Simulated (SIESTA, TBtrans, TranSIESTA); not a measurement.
# Transport through 1,5-pentanediamine between two Au chains, part 4 of 5

The experiment to be met: break-junction conductances of alkanediamines with 2 to 8 carbon atoms on gold decay with β = 0.91 ± 0.03 per methylene group (Single-molecule circuits with well-defined molecular conductance (2006), arXiv cond-mat/0603281). Wanted: T(E) and the current-voltage curve of 1,5-pentanediamine between two Au chains. The current runs along the third cell vector; the first and last atoms are layers of the leads.

SIESTA 5.4.2, TranSIESTA 5.4.2 and TBtrans 5.4.2; PBE, numerical atomic orbitals (DZP), PseudoDojo norm-conserving files converted to PSML; Green functions with half-infinite leads (the session's first sound run).

So far, transmission at the Fermi level: step 4 (transmission at zero bias) 1.9e-5; step 6 (bias 0.3 V) 1.4e-5; step 8 (bias 0.6 V) 1.4e-5.

### 9. Self-consistent junction under bias, case first run, bias 0.9 V

This step: PBE, numerical atomic orbitals (DZP), PseudoDojo norm-conserving files converted to PSML; open system by non-equilibrium Green functions (TranSIESTA 5.4.2).

The bias moves on to 0.9 V from the last converged density.

Contents of DEV.fdf:

```
SystemLabel DEV
NumberOfAtoms 31
NumberOfSpecies 4
%block ChemicalSpeciesLabel
  1 79 Au
  2 7 N
  3 1 H
  4 6 C
%endblock ChemicalSpeciesLabel
LatticeConstant 1.0 Ang
%block LatticeVectors
  12.160075 0.000000 0.000000
  0.000000 10.490775 0.000000
  0.000000 0.000000 33.401805
%endblock LatticeVectors
AtomicCoordinatesFormat Ang
%block AtomicCoordinatesAndAtomicSpecies
  6.080037 5.245387 1.300000 1
  6.080037 5.245387 3.900000 1
  6.080037 5.245387 6.500000 1
  6.080037 5.245387 9.100000 1
  6.080037 5.245387 11.700000 1
  5.633902 4.728641 13.590512 2
  5.396603 3.737201 13.598647 3
  4.782231 5.220479 13.859626 3
  7.587269 4.454035 14.276833 3
  6.914059 6.059380 14.566836 3
  6.679093 4.989540 14.573938 4
  6.001036 3.481909 15.967857 3
  6.240575 4.552751 15.971406 4
  5.325998 5.087172 16.257825 3
  8.250242 4.292446 16.721582 3
  7.335055 4.826270 17.005340 4
  7.573795 5.896791 17.012591 3
  6.662239 3.317446 18.395500 3
  6.900232 4.388684 18.405715 4
  5.982055 4.920465 18.685862 3
  8.910075 4.128955 19.172144 3
  7.993153 4.667154 19.436298 4
  8.227890 5.736757 19.456652 3
  7.553736 4.252048 20.762875 2
  7.367246 3.250000 20.766009 3
  8.307824 4.403597 21.431700 3
  6.080037 5.245387 21.701805 1
  6.080037 5.245387 24.301805 1
  6.080037 5.245387 26.901805 1
  6.080037 5.245387 29.501805 1
  6.080037 5.245387 32.101805 1
%endblock AtomicCoordinatesAndAtomicSpecies
XC.Functional GGA
XC.Authors PBE
PAO.BasisSize DZP
PAO.EnergyShift 0.01 Ry
PAO.SplitNorm 0.15
Mesh.Cutoff 300 Ry
ElectronicTemperature 300 K
Spin non-polarized
MaxSCFIterations 120
SCF.MustConverge true
SCF.DM.Tolerance 0.002
SCF.H.Tolerance 0.03 eV
TS.SCF.DM.Tolerance 0.0001
TS.SCF.H.Tolerance 3.675e-04 Ry
SCF.Mixer.Method Pulay
SCF.Mixer.Weight 0.1
SCF.Mixer.History 4
WriteMullikenPop 1
%block kgrid.MonkhorstPack
  1 0 0 0.0
  0 1 0 0.0
  0 0 5 0.0
%endblock kgrid.MonkhorstPack
%block TS.Elecs
  Left
  Right
%endblock TS.Elecs
%block TS.Elec.Left
  HS ELEC.TSHS
  DM-init bulk
  chemical-potential Left
  semi-inf-direction -A3
  electrode-position 1
  bulk true
  Eta 0.0001 eV
  Out-of-core true
  tbt.Out-of-core false
%endblock TS.Elec.Left
%block TS.Elec.Right
  HS ELEC.TSHS
  DM-init bulk
  chemical-potential Right
  semi-inf-direction +A3
  electrode-position end -1
  bulk true
  Eta 0.0001 eV
  Out-of-core true
  tbt.Out-of-core false
%endblock TS.Elec.Right
%block TS.ChemPots
  Left
  Right
%endblock TS.ChemPots
%block TS.ChemPot.Left
  mu V/2
  contour.eq
    begin
      C-Left
      T-Left
    end
%endblock TS.ChemPot.Left
%block TS.Contour.C-Left
  part circle
  from -130.0 eV + V/2 to -10 kT + V/2
  points 40
  method g-legendre
%endblock TS.Contour.C-Left
%block TS.Contour.T-Left
  part tail
  from prev to inf
  points 10
  method g-fermi
%endblock TS.Contour.T-Left
%block TS.ChemPot.Right
  mu -V/2
  contour.eq
    begin
      C-Right
      T-Right
    end
%endblock TS.ChemPot.Right
%block TS.Contour.C-Right
  part circle
  from -130.0 eV - V/2 to -10 kT - V/2
  points 40
  method g-legendre
%endblock TS.Contour.C-Right
%block TS.Contour.T-Right
  part tail
  from prev to inf
  points 10
  method g-fermi
%endblock TS.Contour.T-Right
TS.Elecs.Neglect.Principal true
TS.Contours.Eq.Pole 2.5 eV
%block TS.Contours.nEq
  neq
%endblock TS.Contours.nEq
%block TS.Contour.nEq.neq
  part line
  from -|V|/2 - 5 kT to |V|/2 + 5 kT
  delta 0.02 eV
  method mid-rule
%endblock TS.Contour.nEq.neq
SaveElectrostaticPotential true
DM.UseSaveDM true
SolutionMethod transiesta
TS.Voltage 0.9 eV
TS.SCF.dQ.Converge false
TS.Contours.nEq.Eta 0.005 eV
```

Run with:

```sh
$ OMP_NUM_THREADS=1 mpirun -n 4 siesta DEV.fdf > main.scf0.9.out
```

What it wrote:

```text
[...]
initatomlists: Number of atoms, orbitals, and projectors:     31   351   376
siesta: k-grid: Number of k-points = 3
ts: Voltage                                         =    0.9000 Volts
Attempting to read DM, EDM from TSDE file... Succeeded...
InitMesh: MESH = 128 x 120 x 360 = 5529600
[...]
iscf     Eharris(eV)        E_KS(eV)     FreeEng(eV)     dDmax    Ef(eV) dHmax(eV)
[...]
ts-scf:    5   -49287.972296   -49287.965261   -49287.965261  0.002255 -4.994031  0.005720
ts-q:   119.305    56.557     0.416    56.557     0.443 -0.280E+00
[...]
ts-q:   119.305    56.557     0.416    56.557     0.443 -0.280E+00
ts-scf:    8   -49287.963610   -49287.963731   -49287.963731  0.000030 -4.994031  0.000992
[...]
SCF Convergence by DM+H criterion
max |DM_out - DM_in|         :     0.0000298272
max |H_out - H_in|      (eV) :     0.0009923664
     Q(TS) - Q(dev)          :    -0.2799196684
SCF cycle converged after 8 iterations
Total charge                  [Q]  :    233.72008
Excess charge                [dQ]  : -2.79920E-01
siesta:         Total =  -41895.445484
siesta:         Fermi =      -4.994031
dhscf: Vacuum level (max, mean) =    0.525273   -0.722452 eV
Job completed
```

Run time: 14 s. Hardware: 4 MPI ranks of Arm Neoverse V2, shared host; peak memory 1.4 GiB.

Electrostatic, mean over the points within 1.5 Å of the atoms' projections. Table of potential energy less that at 0 V, bias 0.9 V by z:

z (Å), potential energy less that at 0 V, bias 0.9 V (eV) and a bar from the least value:
```
        0      0.450 ##############################
        1      0.440 ##############################
        2      0.430 #############################
        3      0.420 #############################
        4      0.410 #############################
        5      0.402 ############################
        6      0.396 ############################
        7      0.394 ############################
        8      0.390 ############################
        9      0.390 ############################
       10      0.381 ############################
       11      0.349 ###########################
       12      0.299 #########################
       13      0.241 #######################
       14      0.174 #####################
       15      0.109 ###################
       16      0.035 ################
       17     -0.025 ##############
       18     -0.100 ############
       19     -0.169 #########
       20     -0.246 #######
       21     -0.316 ####
       22     -0.356 ###
       23     -0.379 ##
       24     -0.387 ##
       25     -0.393 ##
       26     -0.399 ##
       27     -0.400 ##
       28     -0.404 #
       29     -0.411 #
       30     -0.419 #
       31     -0.429 #
       32     -0.438 
       33     -0.448
```

The open region is not held to a fixed charge; it ends 0.28 electron under neutrality, which is much: levels can be shifted.

### 10. Transmission and current under bias, case first run, bias 0.9 V

This step: PBE, numerical atomic orbitals (DZP), PseudoDojo norm-conserving files converted to PSML; open system by non-equilibrium Green functions (TBtrans 5.4.2).

Contents of TBT.fdf:

```
TS.Voltage 0.9 eV
%block TBT.k
  1 0 0 0.0
  0 1 0 0.0
  0 0 1 0.0
%endblock TBT.k
%block TBT.Contour.line
  from -2.0125 eV to 2.0125 eV
  delta 0.025 eV
  method mid-rule
%endblock TBT.Contour.line
TBT.T.Bulk true
TBT.DOS.Gf true
TBT.T.Eig 3
TBT.Elecs.Eta 0.0001 eV
TBT.DOS.A true
TBT.Current.Orb true
%include DEV.fdf
```

Run with:

```sh
$ OMP_NUM_THREADS=1 mpirun -n 4 tbtrans TBT.fdf > main.tbt0.9.out
```

What it wrote:

```text
[set-up: chosen lines alone; mixer, timer, moment and ruler lines and repeats of a warning are left out throughout]
                           *  WELCOME TO TBtrans  *
reinit: Reading from file TBT.fdf
reinit: System Label: DEV
tbt: Number of transport k-points = 1
tbt: Electronic temperature (reference)             =  300.0000 K
tbt: Voltage                                        =    0.9000 Volts
tbt:           >> Electrodes <<
tbt: >> Left
tbt:   Chemical shift                               =    0.450000 eV
tbt:   Electronic temperature                       =  300.000000 K
[...]
tbt:   Electronic temperature                       =  300.000000 K
tbt:   Electrode self-energy imaginary Eta          =  0.1000E-03 eV
ts:              >> TBtrans contour <<
 Left principal cell is perfect!
 Right principal cell is perfect!
Region (25): [A]-device
  [ 4 -- 28 ]
  [ 1 -- 3 ]
  [ 4 -- 5 ]
  [ 29 -- 31 ]
  [ 26 -- 28 ]
Region (5): [TRI] device region
tbt: [memory] sum of electrode and sparse: 2.042 MB
tbt: Estimated file size of DEV.TBT.nc: 20.650 MB
[...]
Currents (ensure entire Fermi function window):
Left -> Right, V [V] / I [A]: 0.900000     V / 0.365503E-09 A
Left -> Right, V [V] / P [W]: 0.900000     V / -.197524E-09 W
```

Wall time 1.8 s (4 MPI ranks); peak memory 0.23 GiB.

One spin; bias 0.9 V. Table of transmission by energy, zero at the mean Fermi level:

energy (eV), transmission and a bar:
```
   -2.000    0.00035 #######################
   -1.900    0.00047 ##############################
   -1.800    0.00031 ####################
   -1.700    0.00023 ###############
   -1.600    0.00008 #####
   -1.500    0.00002 #
   -1.400    0.00004 ###
   -1.300    0.00004 ##
   -1.200    0.00003 ##
   -1.100    0.00002 ##
   -1.000    0.00002 #
   -0.900    0.00002 #
   -0.800    0.00002 #
   -0.700    0.00001 #
   -0.600    0.00001 #
   -0.500    0.00001 #
   -0.400    0.00001 #
   -0.300    0.00001 #
   -0.200    0.00001 #
   -0.100    0.00001 #
    0.000    0.00001 #
    0.100    0.00001 #
    0.200    0.00001 #
    0.300    0.00001 
    0.400    0.00000 
    0.500    0.00000 
    0.600    0.00000 
    0.700    0.00000 
    0.800    0.00000 
    0.900    0.00000 
    1.000    0.00000 
    1.100    0.00000 
    1.200    0.00000 
    1.300    0.00000 
    1.400    0.00001 
    1.500    0.00001 #
    1.600    0.00002 #
    1.700    0.00003 ##
    1.800    0.00004 ##
    1.900    0.00005 ###
    2.000    0.00007 ####
```

The current is 0.731 nA for both spins, so I/V is 1.0e-5 G0. TBtrans prints one spin, half of that.

### 11. Transmission and current under bias, case first run, bias 1.2 V

The self-consistent run for this step, of the same form as before, is left out; it ended after 8 cycles with 0.28 electron out of balance.

Edit TBT.fdf of step 10 so:

```diff
@@ -1,2 +1,2 @@
-TS.Voltage 0.9 eV
+TS.Voltage 1.2 eV
 %block TBT.k
```

Run with:

```sh
$ OMP_NUM_THREADS=1 mpirun -n 4 tbtrans TBT.fdf > main.tbt1.2.out
```

What it wrote:

```text
[set-up: chosen lines alone; mixer, timer, moment and ruler lines and repeats of a warning are left out throughout]
                           *  WELCOME TO TBtrans  *
reinit: Reading from file TBT.fdf
reinit: System Label: DEV
tbt: Number of transport k-points = 1
tbt: Electronic temperature (reference)             =  300.0000 K
tbt: Voltage                                        =    1.2000 Volts
tbt:           >> Electrodes <<
tbt: >> Left
tbt:   Chemical shift                               =    0.600000 eV
tbt:   Electronic temperature                       =  300.000000 K
[...]
tbt:   Electronic temperature                       =  300.000000 K
tbt:   Electrode self-energy imaginary Eta          =  0.1000E-03 eV
ts:              >> TBtrans contour <<
 Left principal cell is perfect!
 Right principal cell is perfect!
Region (25): [A]-device
  [ 4 -- 28 ]
  [ 1 -- 3 ]
  [ 4 -- 5 ]
  [ 29 -- 31 ]
  [ 26 -- 28 ]
Region (5): [TRI] device region
tbt: [memory] sum of electrode and sparse: 2.042 MB
tbt: Estimated file size of DEV.TBT.nc: 20.650 MB
[...]
Currents (ensure entire Fermi function window):
Left -> Right, V [V] / I [A]:  1.20000     V / 0.411176E-09 A
Left -> Right, V [V] / P [W]:  1.20000     V / -.325329E-09 W
```

Elapsed: 1.8 s, on 4 MPI ranks; peak memory 0.25 GiB.

One spin; bias 1.2 V. Transmission against energy, zero at the mean Fermi level:

```tsv
energy (eV)	transmission
-2.000	2.8e-4
-1.900	2.2e-4
-1.800	1.8e-4
-1.775	5.5e-4
-1.700	1.4e-4
-1.600	1.4e-4
-1.500	8.2e-5
-1.400	4.1e-5
-1.300	2.9e-5
-1.200	2.4e-5
-1.100	2.1e-5
-1.000	1.8e-5
-0.900	1.5e-5
-0.800	1.4e-5
-0.700	1.2e-5
-0.600	1.3e-5
-0.500	1.5e-5
-0.400	1.5e-5
-0.300	1.4e-5
-0.200	1.3e-5
-0.100	1.1e-5
0.000	9.6e-6
0.100	7.9e-6
0.200	6.2e-6
0.300	4.5e-6
0.400	2.8e-6
0.500	8.2e-7
0.600	2.0e-7
0.700	1.6e-8
0.800	8.4e-8
0.900	5.7e-7
1.000	1.6e-6
1.100	3.3e-6
1.200	5.9e-6
1.300	9.4e-6
1.400	1.4e-5
1.500	2.1e-5
1.600	2.9e-5
1.700	4.0e-5
1.800	5.4e-5
1.900	7.3e-5
2.000	9.6e-5
```

The current is 0.822 nA for both spins, so I/V is 8.8e-6 G0. TBtrans prints one spin, half of that.

### 12. The I-V curve, case first run

This step: PBE, numerical atomic orbitals (DZP), PseudoDojo norm-conserving files converted to PSML; open system by non-equilibrium Green functions (SIESTA post-processed).

The currents of all voltages are gathered, beside the estimate that a fixed zero-bias T(E) would give.

Table of current through one cell, both spins by bias:

```tsv
bias (V)	self-consistent (nA)	from the zero-bias transmission (nA)
0.000	0	0
0.300	0.358	0.419
0.600	0.599	0.823
0.900	0.731	1.22
1.200	0.822	1.60
```

### 13. Self-consistent junction under bias, case bias reversed, bias -0.3 V

This step: PBE, numerical atomic orbitals (DZP), PseudoDojo norm-conserving files converted to PSML; open system by non-equilibrium Green functions (TranSIESTA 5.4.2).

The bias is reversed, starting again from a zero-bias density: -0.3 V.

Edit DEV.fdf of step 9 so:

```diff
@@ -156,3 +156,3 @@
 SolutionMethod transiesta
-TS.Voltage 0.9 eV
+TS.Voltage -0.3 eV
 TS.SCF.dQ.Converge false
```

Run with:

```sh
$ OMP_NUM_THREADS=1 mpirun -n 4 siesta DEV.fdf > reverse.scf-0.3.out
```

What it wrote:

```text
[...]
initatomlists: Number of atoms, orbitals, and projectors:     31   351   376
siesta: k-grid: Number of k-points = 3
ts: Voltage                                         =   -0.3000 Volts
Attempting to read DM, EDM from TSDE file... Succeeded...
InitMesh: MESH = 128 x 120 x 360 = 5529600
[...]
iscf     Eharris(eV)        E_KS(eV)     FreeEng(eV)     dDmax    Ef(eV) dHmax(eV)
[...]
ts-scf:    5   -49287.990819   -49287.982126   -49287.982126  0.001097 -4.994031  0.008535
ts-q:   119.306    56.557     0.417    56.557     0.443 -0.277E+00
[...]
ts-q:   119.306    56.557     0.417    56.557     0.443 -0.277E+00
ts-scf:    8   -49287.983215   -49287.983055   -49287.983055  0.000018 -4.994031  0.001177
[...]
SCF Convergence by DM+H criterion
max |DM_out - DM_in|         :     0.0000176591
max |H_out - H_in|      (eV) :     0.0011770818
     Q(TS) - Q(dev)          :    -0.2773321413
SCF cycle converged after 8 iterations
Total charge                  [Q]  :    233.72267
Excess charge                [dQ]  : -2.77332E-01
siesta:         Total =  -41895.464808
siesta:         Fermi =      -4.994031
dhscf: Vacuum level (max, mean) =    0.223807   -0.720976 eV
Job completed
```

It took 13 s on 4 MPI ranks; peak memory 1.4 GiB.

Electrostatic, mean over the points within 1.5 Å of the atoms' projections. Table of potential energy less that at 0 V, bias -0.3 V by z:

```tsv
z (Å)	potential energy less that at 0 V, bias -0.3 V (eV)
0	-0.150
2	-0.143
4	-0.137
6	-0.132
8	-0.130
10	-0.128
12	-0.0996
14	-0.0581
16	-0.0117
18	0.0335
20	0.0821
22	0.119
24	0.129
26	0.133
28	0.135
30	0.140
32	0.146
```

The open region is not held to a fixed charge; it ends 0.28 electron under neutrality, which is much: levels can be shifted.

### 14. Transmission and current under bias, case bias reversed, bias -0.3 V

This step: PBE, numerical atomic orbitals (DZP), PseudoDojo norm-conserving files converted to PSML; open system by non-equilibrium Green functions (TBtrans 5.4.2).

Edit TBT.fdf of step 11 so:

```diff
@@ -1,2 +1,2 @@
-TS.Voltage 1.2 eV
+TS.Voltage -0.3 eV
 %block TBT.k
```

Run with:

```sh
$ OMP_NUM_THREADS=1 mpirun -n 4 tbtrans TBT.fdf > reverse.tbt-0.3.out
```

What it wrote:

```text
[set-up: chosen lines alone; mixer, timer, moment and ruler lines and repeats of a warning are left out throughout]
                           *  WELCOME TO TBtrans  *
reinit: Reading from file TBT.fdf
reinit: System Label: DEV
tbt: Number of transport k-points = 1
tbt: Electronic temperature (reference)             =  300.0000 K
tbt: Voltage                                        =   -0.3000 Volts
tbt:           >> Electrodes <<
tbt: >> Left
tbt:   Chemical shift                               =   -0.150000 eV
tbt:   Electronic temperature                       =  300.000000 K
[...]
tbt:   Electronic temperature                       =  300.000000 K
tbt:   Electrode self-energy imaginary Eta          =  0.1000E-03 eV
ts:              >> TBtrans contour <<
 Left principal cell is perfect!
 Right principal cell is perfect!
Region (25): [A]-device
  [ 4 -- 28 ]
  [ 1 -- 3 ]
  [ 4 -- 5 ]
  [ 29 -- 31 ]
  [ 26 -- 28 ]
Region (5): [TRI] device region
tbt: [memory] sum of electrode and sparse: 2.042 MB
tbt: Estimated file size of DEV.TBT.nc: 20.650 MB
[...]
Currents (ensure entire Fermi function window):
Left -> Right, V [V] / I [A]: -.300000     V / -.205463E-09 A
Left -> Right, V [V] / P [W]: -.300000     V / -.340233E-10 W
```

Run time: 1.8 s. Hardware: 4 MPI ranks; peak memory 0.25 GiB.

One spin; bias -0.3 V. The transmission by energy, zero at the mean Fermi level:

energy (eV), transmission and a bar:
```
   -2.000    0.00053 ##############################
   -1.900    0.00026 ###############
   -1.800    0.00019 ###########
   -1.700    0.00016 #########
   -1.600    0.00014 ########
   -1.500    0.00012 #######
   -1.400    0.00010 ######
   -1.300    0.00009 #####
   -1.200    0.00008 #####
   -1.100    0.00007 ####
   -1.000    0.00005 ###
   -0.900    0.00003 #
   -0.875    0.00004 ##
   -0.800    0.00004 ##
   -0.700    0.00003 ##
   -0.600    0.00002 #
   -0.500    0.00002 #
   -0.400    0.00002 #
   -0.300    0.00001 #
   -0.200    0.00001 #
   -0.100    0.00001 #
    0.000    0.00002 #
    0.100    0.00002 #
    0.200    0.00002 #
    0.275    0.00002 #
    0.300    0.00002 #
    0.400    0.00002 #
    0.500    0.00002 #
    0.600    0.00002 #
    0.700    0.00002 #
    0.800    0.00001 #
    0.900    0.00001 #
    1.000    0.00001 
    1.100    0.00001 
    1.200    0.00000 
    1.300    0.00000 
    1.400    0.00000 
    1.500    0.00000 
    1.600    0.00000 
    1.700    0.00000 
    1.800    0.00000 
    1.900    0.00001 
    2.000    0.00001 #
```

The current is -0.411 nA for both spins, so I/V is 1.8e-5 G0. TBtrans prints one spin, half of that. By hand: Landauer's sum over the window from -0.15 to 0.15 eV: T at five even points is 1.3e-5, 1.5e-5, 1.7e-5, 2.0e-5, 2.3e-5, Simpson's rule gives a mean of 1.8e-5, and I ≈ 77.48 µS × 1.8e-5 × -0.3 V = -0.409 nA, with sharp Fermi edges.

### 15. Transmission and current under bias, case bias reversed, bias -0.6 V

The self-consistent run for this step, of the same form as before, is left out; it ended after 8 cycles with 0.28 electron out of balance.

Edit TBT.fdf of step 14 so:

```diff
@@ -1,2 +1,2 @@
-TS.Voltage -0.3 eV
+TS.Voltage -0.6 eV
 %block TBT.k
```

Run with:

```sh
$ OMP_NUM_THREADS=1 mpirun -n 4 tbtrans TBT.fdf > reverse.tbt-0.6.out
```

What it wrote:

```text
[set-up: chosen lines alone; mixer, timer, moment and ruler lines and repeats of a warning are left out throughout]
                           *  WELCOME TO TBtrans  *
reinit: Reading from file TBT.fdf
reinit: System Label: DEV
tbt: Number of transport k-points = 1
tbt: Electronic temperature (reference)             =  300.0000 K
tbt: Voltage                                        =   -0.6000 Volts
tbt:           >> Electrodes <<
tbt: >> Left
tbt:   Chemical shift                               =   -0.300000 eV
tbt:   Electronic temperature                       =  300.000000 K
[...]
tbt:   Electronic temperature                       =  300.000000 K
tbt:   Electrode self-energy imaginary Eta          =  0.1000E-03 eV
ts:              >> TBtrans contour <<
 Left principal cell is perfect!
 Right principal cell is perfect!
Region (25): [A]-device
  [ 4 -- 28 ]
  [ 1 -- 3 ]
  [ 4 -- 5 ]
  [ 29 -- 31 ]
  [ 26 -- 28 ]
Region (5): [TRI] device region
tbt: [memory] sum of electrode and sparse: 2.042 MB
tbt: Estimated file size of DEV.TBT.nc: 20.650 MB
[...]
Currents (ensure entire Fermi function window):
Left -> Right, V [V] / I [A]: -.600000     V / -.405924E-09 A
Left -> Right, V [V] / P [W]: -.600000     V / -.134019E-09 W
```

Elapsed: 1.8 s, on 4 MPI ranks; peak memory 0.25 GiB.

One spin; bias -0.6 V. Transmission against energy, zero at the mean Fermi level:

```tsv
energy (eV)	transmission
-2.000	3.8e-4
-1.900	2.9e-4
-1.800	2.5e-4
-1.700	2.1e-4
-1.600	1.8e-4
-1.500	1.6e-4
-1.400	1.4e-4
-1.300	1.4e-4
-1.200	1.1e-4
-1.100	8.8e-5
-1.000	7.0e-5
-0.900	7.9e-5
-0.800	3.6e-5
-0.725	3.7e-5
-0.700	3.5e-5
-0.600	2.8e-5
-0.500	2.2e-5
-0.400	1.8e-5
-0.300	1.4e-5
-0.200	1.4e-5
-0.100	1.5e-5
0.000	1.6e-5
0.100	1.9e-5
0.200	2.1e-5
0.300	2.5e-5
0.400	2.6e-5
0.500	2.5e-5
0.600	2.3e-5
0.700	2.1e-5
0.800	1.8e-5
0.900	1.5e-5
1.000	1.2e-5
1.100	9.2e-6
1.200	6.6e-6
1.300	4.3e-6
1.400	2.5e-6
1.500	1.1e-6
1.600	2.4e-7
1.700	1.3e-8
1.800	5.7e-7
1.900	2.1e-6
2.000	4.9e-6
```

The current is -0.812 nA for both spins, so I/V is 1.7e-5 G0. TBtrans prints one spin, half of that.

(Continued in part 5 of 5.)

[Logs are printed without paths, hosts, clocks, repeated set-up lines and the standing remarks that a program may print on its own settings, such as how far it seeks lower states.]

[Hosts, paths, dates, database ids (printed as entryN), source tags and the programs' standing remarks are cut or masked in the printed files.]

[The hand estimate by Mott's formula is printed only where it lies within 25 % of the full integral.]
